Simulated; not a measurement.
**SnS2 (P6_3mc): the dielectric response by several routes**

How strongly does SnS2 (P6_3mc) screen? Routes: perturbation theory, a sum over states and the RPA step of G0W0.

Main program and level: unnamed code; linear response on LDA, plane waves, PAW.

### 1. The starting structure

It takes space group P6_3mc (No. 186, hexagonal). Conventional cell: a = 3.633 Å, b = 3.633 Å, c = 11.430 Å, α = 90.00°, β = 90.00°, γ = 120.00°. Sn has 6 S at 2.56 Å nearest. Nearest to S lie 3 Sn at 2.56 Å. Nearest to S lie 3 Sn at 2.56 Å. Farther neighbours and most contacts between anions are not listed.

The structure was relaxed with LDA. This is not the form that SnS2 usually takes at ambient conditions. The runs that relaxed it are not among those shown. The default PAW set here is soft_2. Its files were made with PBE.

### 2. Response to a homogeneous field

ε∞ sets how strongly the crystal screens. Perturbation theory gives it with local fields and without a sum over empty bands.

This step: dielectric response by perturbation theory, LDA, plane waves, PAW.

input.yaml

```yaml
crystal:
  lattice:
    - [3.6329521129, 0.0, 0.0]
    - [-1.8164760564, 3.1462288205, 0.0]
    - [0.0, 0.0, 11.4301507373]
  atoms:
    - { symbol: Sn, position: [0.3333333333, 0.6666666667, 0.6251043855] }
    - { symbol: Sn, position: [0.6666666667, 0.3333333333, 0.1251043855] }
    - { symbol: S, position: [0.6666666667, 0.3333333333, 0.7532371345] }
    - { symbol: S, position: [0.3333333333, 0.6666666667, 0.2532371345] }
    - { symbol: S, position: [0.0, 0.0, -0.00333952] }
    - { symbol: S, position: [0.0, 0.0, 0.49666048] }
kpoints:
  mp_grid: { grid: [6, 6, 2] }
hamiltonian:
  xc: lda
scf:
  occupations: { method: fixed }
dielectric: {}
```

Started as:

```sh
$ dft run input.yaml --threads 3 --pin off --max-ram 92160MiB --backend cuda --events-out ev --progress --plain --runs-dir out --devices 1 --max-vram 13GiB
```

Numbers of over 12 decimals in the logs are rounded to 6 here.

Output:

```text
GPUs: using 1 of 1 available (devices: 1).
Engine: dft, x86_64-unknown-linux-gnu
Pseudopotentials: kind: paw
Pseudopotential: Sn, paw, valence charge 14, recommended cutoff 420 eV (normal), Sn.paw
Pseudopotential: S, paw, valence charge 6, recommended cutoff 420 eV (normal), S.paw
Functional definition: SPW92
  exchange = slater_x
  correlation = pw_c
device memory: the entry about to start is reckoned to put 1.5 GiB on a device that reports 45.7 GiB free (of which the cap on the GPU budget leaves the run 13.0 GiB)
GPU FFT provider: cuFFT
GPU libraries: cuBLAS 13.8.2, cuFFT 12.4.0, cuSOLVER 12.3.4
Crystal: 6 atoms, lattice volume = 130.648 Å³
Basis set: ecut = 420 eV, 2499 PW (Γ), exchange–correlation on 50×50×160 points (8 copies of the dense FFT grid, shifted against one another)
Bands: 32, of which v1, the nominal top of the filled ones, is band 26 counted from 1 (25 counted from 0)
Symmetry: 12 space group operations
k-points: 26 of 72 (irreducible under 2 space group operations, time reversal used)
Non-local potential: Sn, projectors of the file, l = 0: 2, l = 1: 2, l = 2: 2, l = 3: 2
Non-local potential: S, projectors of the file, l = 0: 2, l = 1: 2, l = 2: 2
PAW form: soft (Blöchl's): semilocal exchange-correlation on the pseudo side does not see the compensation charge
PAW frozen core: Sn, regenerated for the run's functional, and the local potential with it (the file was generated under x = pbe(κ = 0.804, μ = 0.219515), c = pbe(β = 0.066725))
PAW frozen core: S, regenerated for the run's functional, and the local potential with it (the file was generated under x = pbe(κ = 0.804, μ = 0.219515), c = pbe(β = 0.066725))
PAW one-centre angular grid: Sn, 590 points (default); XC on 64 Gauss nodes
PAW one-centre angular grid: S, 110 points (default); XC on 64 Gauss nodes
Initial density: superposition of atomic densities (neutral atoms: chi_scale 0, normalization atom), corrected by the library's trained network
Initial wavefunctions: pseudopotential atomic-orbital guess
GPU buffer pool allocated for 50000 grid points (all kernels)
GPU transforms: local potential and band sums: pruned to the plane-wave sphere, on 25×25×80
Functional: x = slater, c = lda
SCF iter   1: F=—  HF=-15239.608697 eV  |F-HF|=—  |Δ(HF+E_count)|=         —  Δρ=7.92e-3  dr2=8.35e-2  ethr=1.77e-3  ⟨swp⟩=4.0  Hψ=3073  notcnv=0  defer=104
preconditioner: auto → Resta (q_TF=auto, 2.340 Å⁻¹)  ε∞=3.3  [insulator: Δε(μ)=0.792 eV  Ē_g=15.468 eV  n_scr=38 (ndim 8)  ℏωp=23.4 eV  f_vac=0.017  ε∞_Penn≈3.3]
SCF iter   2: F=—  HF=-15239.586732 eV  |F-HF|=—  |Δ(HF+E_count)|=   2.20e-2  Δρ=3.50e-3  dr2=1.08e-2  ethr=1.61e-4  ⟨swp⟩=2.4  Hψ=1232  notcnv=0  defer=104
SCF iter   3: F=—  HF=-15239.583635 eV  |F-HF|=—  |Δ(HF+E_count)|=   3.10e-3  Δρ=7.27e-4  dr2=5.35e-4  ethr=2.08e-5  ⟨swp⟩=2.0  Hψ=1508  notcnv=0  defer=104
SCF iter   4: F=—  HF=-15239.583562 eV  |F-HF|=—  |Δ(HF+E_count)|=   7.36e-5  Δρ=1.83e-4  dr2=4.20e-5  ethr=1.03e-6  ⟨swp⟩=2.7  Hψ=1394  notcnv=0  defer=104
SCF iter   5: F=—  HF=-15239.583462 eV  |F-HF|=—  |Δ(HF+E_count)|=   1.00e-4  Δρ=3.97e-5  dr2=2.57e-6  ethr=8.09e-8  ⟨swp⟩=2.0  Hψ=1352  notcnv=0  defer=80
SCF iter   6: F=—  HF=-15239.583585 eV  |F-HF|=—  |Δ(HF+E_count)|=   1.24e-4  Δρ=1.19e-5  dr2=2.36e-7  ethr=4.95e-9  ⟨swp⟩=2.2  Hψ=1496  notcnv=0  defer=58
SCF iter   7: F=—  HF=-15239.583585 eV  |F-HF|=—  |Δ(HF+E_count)|=   2.66e-8  Δρ=4.54e-6  dr2=5.33e-8  ethr=4.54e-10  ⟨swp⟩=2.0  Hψ=1449  notcnv=0  defer=58
SCF iter   8: F=—  HF=-15239.583585 eV  |F-HF|=—  |Δ(HF+E_count)|=   5.78e-9  Δρ=1.52e-6  dr2=3.01e-9  ethr=1.03e-10  ⟨swp⟩=2.0  Hψ=1041  notcnv=0  defer=58
SCF iter   9: F=—  HF=-15239.583585 eV  |F-HF|=—  |Δ(HF+E_count)|=   2.07e-9  Δρ=3.46e-7  dr2=2.32e-10  ethr=5.79e-12  ⟨swp⟩=2.0  Hψ=1456  notcnv=0  defer=58
SCF iter  10: F=-15239.583585 eV  HF=-15239.583585 eV  |F-HF|=3.64e-12  |Δ(HF+E_count)|=  3.27e-11  Δρ=6.96e-8  dr2=7.17e-12  ethr=1.00e-12  ⟨swp⟩=8.8  Hψ=3073  notcnv=0
SCF 1 converged in 10 iterations: F = -15239.583585 eV  dr2 = 7.17e-12
  greatest PAW one-centre occupation: 0.994 electrons in one spin orbital (limit 2), on the Sn atom at site 1 (counted from 0), in its partial waves of l = 2
the response reads at least the filled bands of the reference SCF and the lowest empty band at each k-point, and that SCF's band table does not vouch for those bands. The notice of the band table in this run's record says why
device memory: the entry about to start is reckoned to put 0.1 GiB (of the 0.1 GiB reckoned in all, the device holds 0.1 GiB already) on a device that reports 46.8 GiB free (of which the cap on the GPU budget leaves the run 13.0 GiB)
device memory: the entry about to start is reckoned to put 1.5 GiB (of the 1.5 GiB reckoned in all, the device holds 0.1 GiB already) on a device that reports 46.8 GiB free (of which the cap on the GPU budget leaves the run 13.0 GiB)
DFPT response loops at Γ: preconditioner auto → Resta (q_TF=auto, 2.340 Å⁻¹)  ε∞=8.4 (no band partly filled); β = 1.00, the filter's whole step (`scf.mixing.beta` (0.50) is not read by the response loops at its default; to damp them type it under 1.00, their step now; it binds the ground state too); Broyden in place of MSR1
── the response to a field inside a basis, on 10×10×4 k-points: an SCF that follows is theirs, and a resumed run solves both again ──
device memory: the entry about to start is reckoned to put 0.4 GiB on a device that reports 55.4 GiB free (of which the cap on the GPU budget leaves the run 13.0 GiB)
GPU FFT provider: cuFFT
GPU libraries: cuBLAS 13.8.2, cuFFT 12.4.0, cuSOLVER 12.3.4
Bands: 27, of which v1, the nominal top of the filled ones, is band 26 counted from 1 (25 counted from 0)
k-points: 60 of 400 (irreducible under 4 space group operations, time reversal used)
Initial density: handed on by an earlier stage of this run
Initial wavefunctions: pseudopotential atomic-orbital guess (no wavefunctions were taken with the density)
GPU buffer pool allocated for 50000 grid points (all kernels)
GPU transforms: band sums: pruned to the plane-wave sphere, on 25×25×80
Eigensolver: Dense (60 Hₖ)
SCF iter   1: F=—  HF=-15239.562880 eV  |F-HF|=—  |Δ(HF+E_count)|=         —  Δρ=2.56e-4  dr2=7.09e-5  ethr=1.00e-1
preconditioner: auto → Resta (q_TF=auto, 2.340 Å⁻¹)  ε∞=4.1  [insulator: Δε(μ)=0.991 eV  Ē_g=13.263 eV  n_scr=38 (ndim 8)  ℏωp=23.4 eV  f_vac=0.014  ε∞_Penn≈4.1]
SCF iter   2: F=—  HF=-15239.562868 eV  |F-HF|=—  |Δ(HF+E_count)|=   1.16e-5  Δρ=1.38e-4  dr2=1.52e-5  ethr=1.36e-7
SCF iter   3: F=—  HF=-15239.562867 eV  |F-HF|=—  |Δ(HF+E_count)|=   1.06e-6  Δρ=3.28e-5  dr2=1.21e-6  ethr=2.92e-8
SCF iter   4: F=-15239.562867 eV  HF=-15239.562867 eV  |F-HF|=7.11e-9  |Δ(HF+E_count)|=   4.92e-8  Δρ=5.47e-6  dr2=4.75e-8  ethr=2.33e-9
SCF 1 converged in 4 iterations: F = -15239.562867 eV  dr2 = 4.75e-8
  greatest PAW one-centre occupation: 0.995 electrons in one spin orbital (limit 2), on the Sn atom at site 1 (counted from 0), in its partial waves of l = 2
device memory: the entry about to start is reckoned to put 0.1 GiB (of the 0.2 GiB reckoned in all, the device holds 0.1 GiB already) on a device that reports 51.2 GiB free (of which the cap on the GPU budget leaves the run 12.8 GiB)
device memory: the entry about to start is reckoned to put 2.5 GiB on a device that reports 53.1 GiB free (of which the cap on the GPU budget leaves the run 12.8 GiB)
DFPT response loops at Γ: preconditioner auto → Resta (q_TF=auto, 2.340 Å⁻¹)  ε∞=7.8 (no band partly filled); β = 1.00, the filter's whole step (`scf.mixing.beta` (0.50) is not read by the response loops at its default; to damp them type it under 1.00, their step now; it binds the ground state too); Broyden in place of MSR1
SCF converged after 10 iterations
Free energy (F): -15239.583585 eV
Harris-Foulkes:  -15239.583585 eV  (|F-HF|=3.64e-12)
Internal energy: -15239.583585 eV  (E = F + TS)
E sigma→0 (E₀):  -15239.583585 eV
Fermi energy:    6.978451 eV
--- Per-component energies (eV) ---
  E_band       = -223.519263
  E_kinetic    = 806.701468
  E_local      = -3017.105426  (includes V_loc(G=0)·N_el)
  E_nonlocal   = 66.712603
  E_hartree    = 1608.096725
  E_xc         = -1140.108193
  E_vxc        = -545.405265  (∫ρ·V_xc dr)
  E_paw        = -10276.770690  (= ΣΔE_a)
  E_vpaw       = -750.616027  (= ΣTr[D̂ρ^β])
  E_aug_tail   = 0.000005  (compensation charges beyond the density's cutoff)
  E_ewald      = -3288.572664
  E_core_change = 1.462587  (= ΣΔE_core)
  E_smearing   = -0.000000  (= −TS)
  E_closure    = -0.000000  (closes the sum)
  Σ components = -15239.583585   (vs F -15239.583585, Δ=0.00e0)
--- Band table (eV; the first three rows and the last of 26) ---
  k-point 0: bands = [... 22 lower, 6.4243, 6.6213, 6.6213, 6.9785, 8.5697, 9.9365, 10.2209, 10.4249, ... 2 higher]
  k-point 1: bands = [... 22 lower, 6.5408, 6.5408, 6.5408, 6.5408, 9.4229, 9.4229, 10.3138, 10.3138, ... 2 higher]
  k-point 2: bands = [... 22 lower, 5.6658, 6.4506, 6.7610, 6.9382, 9.4693, 9.6820, 11.1318, 11.4145, ... 2 higher]
  k-point 25: bands = [... 22 lower, 5.4920, 5.4920, 6.3985, 6.3985, 9.0745, 9.0745, 12.1154, 12.1154, ... 2 higher]
--- Dielectric response (ions clamped): 3 representative field directions + reference, inside a basis on a mesh of 400 k-points (Σ response iterations 18) ---
  ε∞ (high-frequency dielectric tensor):
        9.237838    -0.000000    -0.000000
       -0.000000     9.237838     0.000000
       -0.000000     0.000000     7.665394
  Born effective charges Z* (e; rows j = field, columns β = displacement):
    site 0:
         4.88321   -0.00000   -0.00000
        -0.00000    4.88321   -0.00000
        -0.00000   -0.00000    1.98177
    site 1:
         4.88321   -0.00000   -0.00000
        -0.00000    4.88321    0.00000
        -0.00000    0.00000    1.98177
    site 2:
        -2.46370    0.00000    0.00000
         0.00000   -2.46370    0.00000
         0.00000    0.00000   -0.95856
    site 3:
        -2.46370    0.00000    0.00000
         0.00000   -2.46370   -0.00000
         0.00000   -0.00000   -0.95856
    site 4:
        -2.41951    0.00000    0.00000
         0.00000   -2.41951   -0.00000
         0.00000   -0.00000   -1.02320
    site 5:
        -2.41951    0.00000    0.00000
         0.00000   -2.41951    0.00000
         0.00000    0.00000   -1.02320
  Z* charge neutrality: 1.347e-2 e pre-enforcement
  solved inside a basis spanned on kpoints, on 10×10×4 k-points, its susceptibility summed on 18×18×6: ε∞ is read to err by 3.5e-2, Z* by 3.0e-2 e (field_mesh: kpoints solves on kpoints); Z* is corrected for what the basis lacks
```

Wall time 38 s (1 × NVIDIA H100 80GB HBM3 (shared by 6 runs) with 3 threads of AMD EPYC 7R13 (Zen 3), shared host); peak memory 2.2 GiB.

The column dr2 measures how far the density is from self-consistency, as an energy; F and HF (Harris–Foulkes) agree once it is small.

This step gave:

```
stated error of ε∞ : 0.035
```

One over ε∞ averages 0.12, well under the quarter of exact exchange in PBE0, which by this rule of thumb may open the gap too far.

High-frequency dielectric tensor:

```
9.24 0.00 0.00
0.00 9.24 0.00
0.00 0.00 7.67
```

Born effective charge (e), principal values of the symmetric part by kind of site:

| atom | atoms with these values | low | middle | high | mean |
| --- | --- | --- | --- | --- | --- |
| Sn1 | 2 | 1.98 | 4.88 | 4.88 | 3.92 |
| S3 | 2 | -2.46 | -2.46 | -0.96 | -1.96 |
| S5 | 2 | -2.42 | -2.42 | -1.02 | -1.95 |

In full for S3:

```
-2.46  0.00  0.00
 0.00 -2.46  0.00
 0.00  0.00 -0.96
```

### 3. Independent-particle spectrum

The independent-particle spectrum shows where the oscillator strength lies, before excitons and local fields.

This step: independent-particle optics on LDA, plane waves, PAW.

Changes to input.yaml since step 2:

```diff
@@ -13,3 +13,3 @@
 kpoints:
-  mp_grid: { grid: [6, 6, 2] }
+  mp_grid: { grid: [12, 12, 2] }
 hamiltonian:
@@ -18,2 +18,4 @@
   occupations: { method: fixed }
-dielectric: {}
+  n_extra_bands: 89
+output:
+  optics: { e_range: [0, 25], de: 0.1, sigma: 0.2 }
```

Output:

```text
[...]
GPUs: using 1 of 1 available (devices: 1).
[...]
GPU FFT provider: cuFFT
GPU libraries: cuBLAS 13.8.2, cuFFT 12.4.0, cuSOLVER 12.3.4
Crystal: 6 atoms, lattice volume = 130.648 Å³
Basis set: ecut = 420 eV, 2499 PW (Γ)
Bands: 115, of which v1, the nominal top of the filled ones, is band 26 counted from 1 (25 counted from 0)
Symmetry: 12 space group operations
[...]
k-points: 38 of 288
[...]
GPU buffer pool allocated for 50000 grid points (all kernels)
[...]
SCF iter   1: F=—  HF=-15239.626658 eV  |F-HF|=—  |Δ(HF+E_count)|=         —  Δρ=7.88e-3  dr2=8.29e-2  ethr=1.77e-3  ⟨swp⟩=4.6  Hψ=15405  notcnv=0  defer=3303
[...]
SCF iter  10: F=-15239.598048 eV  HF=-15239.598048 eV  |F-HF|=5.46e-12  |Δ(HF+E_count)|=  5.46e-12  Δρ=3.02e-8  dr2=1.05e-12  ethr=1.00e-12  ⟨swp⟩=17.0  Hψ=42438  notcnv=0
SCF 1 converged in 10 iterations: F = -15239.598048 eV  dr2 = 1.05e-12
[...]
Optics k sum: 0 of 38 k-points
Optics k sum: 2 of 38 k-points
[...]
Optics k sum: 38 of 38 k-points
[...]
SCF converged after 10 iterations
Free energy (F): -15239.598048 eV
[...]
Internal energy: -15239.598048 eV  (E = F + TS)
E sigma→0 (E₀):  -15239.598048 eV
Fermi energy:    6.983968 eV
[...]
--- Band table (eV; the first three rows and the last of 38) ---
  k-point 0: bands = [... 22 lower, 6.4214, 6.6184, 6.6184, 6.9760, 8.5684, 9.9352, 10.2204, 10.4244, ... 85 higher]
  k-point 1: bands = [... 22 lower, 6.5379, 6.5379, 6.5379, 6.5379, 9.4215, 9.4215, 10.3134, 10.3134, ... 85 higher]
  k-point 2: bands = [... 22 lower, 6.2812, 6.4723, 6.7034, 6.9840, 9.0737, 9.9025, 10.6514, 10.8398, ... 85 higher]
  k-point 37: bands = [... 22 lower, 5.9168, 5.9168, 5.9223, 5.9223, 9.1808, 9.1808, 12.7057, 12.7057, ... 85 higher]
```

Elapsed: 43 s, on 1 × NVIDIA H100 80GB HBM3 (shared by 6 runs) with 3 threads; peak memory 2 GiB; 67 s of CPU time.

This step gave:

```yaml
eps_infinity_without_local_fields_xx_yy_zz: 9.979, 9.979, 10.05
electrons_in_the_f_sum_xx_yy_zz: 43.81, 43.81, 43.83
bands_in_the_explicit_sum_the_static_value_is_completed_to_all_bands: 115
```

The sum gives ε∞ = 9.98 and 10.05 without local fields.

The ε₂ has structure finer than the step of the table below, so its rows give means over 1 eV, whole bins alone (the curve runs from 0 to 25 eV). Peaks (eV: height): xx=yy 4.2: 19.0; zz 2.4: 9.29, 6.1: 16.3.

Independent particles, no local fields, Gaussian width 0.2 eV. Table of ε₂ by photon energy; means over each step:

| photon energy (eV) | xx=yy | zz |
| --- | --- | --- |
| 1 | 0.0374 | 0.0431 |
| 2 | 1.79 | 5.79 |
| 3 | 5.29 | 6.96 |
| 4 | 14.3 | 4.73 |
| 5 | 15.6 | 9.70 |
| 6 | 11.3 | 15.3 |
| 7 | 6.14 | 9.29 |
| 8 | 4.22 | 4.49 |
| 9 | 4.06 | 3.77 |
| 10 | 2.96 | 3.39 |
| 11 | 1.79 | 1.98 |
| 12 | 1.28 | 1.32 |
| 13 | 1.07 | 1.09 |
| 14 | 0.813 | 0.713 |
| 15 | 0.524 | 0.506 |
| 16 | 0.384 | 0.360 |
| 17 | 0.295 | 0.314 |
| 18 | 0.248 | 0.293 |
| 19 | 0.191 | 0.220 |
| 20 | 0.152 | 0.170 |
| 21 | 0.121 | 0.112 |
| 22 | 0.0857 | 0.0837 |
| 23 | 0.0961 | 0.0904 |
| 24 | 0.0669 | 0.0729 |

(Part 1 of 2 ends here.)

[Paths, hosts, dates, memory and timing lines, banners, echoed tables and standing remarks are left out of the program output.]

[Logs are printed without paths, hosts, clocks, repeated set-up lines and the standing remarks that a program may print on its own settings, such as how far it seeks lower states.]

[Runs of the session that timed out or met a known fault of the program may be left out.]

[Cells called generated may have been cut or substituted from an entry of the Crystallography Open Database or the Materials Project.]

[Hosts, paths, dates, database ids (printed as entryN), source tags and the programs' standing remarks are cut or masked in the printed files.]
